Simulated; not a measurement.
Rows from a G0W0 calculation on KNbO3 (Amm2) (G0W0 on LDA, plane waves, PAW; 4×4×4 mesh, 84 empty bands, screening to 69 eV), in eV. Spin-orbit coupling is left out.

| row | Σx | Σc | Vxc | Z |
| --- | --- | --- | --- | --- |
| A | -14.62 | -5.71 | -21.91 | 0.72 |
| B | -25.92 | 4.87 | -21.06 | 0.73 |
| C | -12.88 | -4.35 | -18.67 | 0.78 |
| D | -26.08 | 4.83 | -21.25 | 0.73 |
| E | -14.84 | -5.70 | -22.16 | 0.72 |
| F | -13.60 | -4.19 | -19.24 | 0.78 |

**Question.** Which rows are filled states and which are empty ones, and how can one tell?

Filled: B and D. Empty: A, C, E and F. The sign of Σc tells: for a filled state bare exchange, which holds its interaction with itself, lies below Vxc (Σx − Vxc is -4.8 eV or lower here) and screening gives part back as a positive Σc. For an empty state Σx lies above Vxc (+5.6 eV or more) and the Coulomb hole leaves Σc negative.

Measured cost of this study's runs, whether or not they are used above (KNbO3, 5 atoms), all on 1 × NVIDIA H100 80GB HBM3 (shared by up to 6 runs) with 3 threads of AMD EPYC 7R13 (Zen 3), shared host:

| run | level | k-mesh | cutoff | empty bands | screening cutoff | frequencies | runs | wall time |
| --- | --- | --- | --- | --- | --- | --- | --- | --- |
| SCF and bands | LDA | 6×6×6 | 420 eV | – | – | – | 1 | 7.3 s |
| G0W0 | LDA | 4×4×4 | 420 eV to 930 eV | 84 to 759 | 69 eV to 299 eV | contour deformation; plasmon pole | 7 | 8.8 to 60 s each |
| SCF and bands | HSE06 | 4×4×4 | 420 eV | – | – | – | 1 | 20 s |
| SCF and bands | r2SCAN | 6×6×6 | 500 eV | – | – | – | 1 | 8.2 s |
| SCF and bands | LDA, spin-orbit | 6×6×6 | 420 eV | – | – | – | 1 | 9.7 s |
| G0W0 | HSE06 | 4×4×4 | 420 eV | 512 | 230 eV | contour deformation | 1 | 66 s |
| SCF and optical response | LDA | 6×6×6 | 420 eV | – | – | – | 1 | 65 s |
| dielectric response | LDA | 6×6×6 | 420 eV | – | – | – | 1 | 25 s |
| SCF and bands | PBE0 | 4×4×4 | 420 eV | – | – | – | 1 | 11 s |
| G0W0 | r2SCAN | 4×4×4 | 500 eV | 512 | 230 eV | contour deformation | 1 | 51 s |

[Runs of the session that timed out or met a known fault of the program may be left out.]

[Cells called generated may have been cut or substituted from an entry of the Crystallography Open Database or the Materials Project.]

[Hosts, paths, dates, database ids (printed as entryN), source tags and the programs' standing remarks are cut or masked in the printed files.]
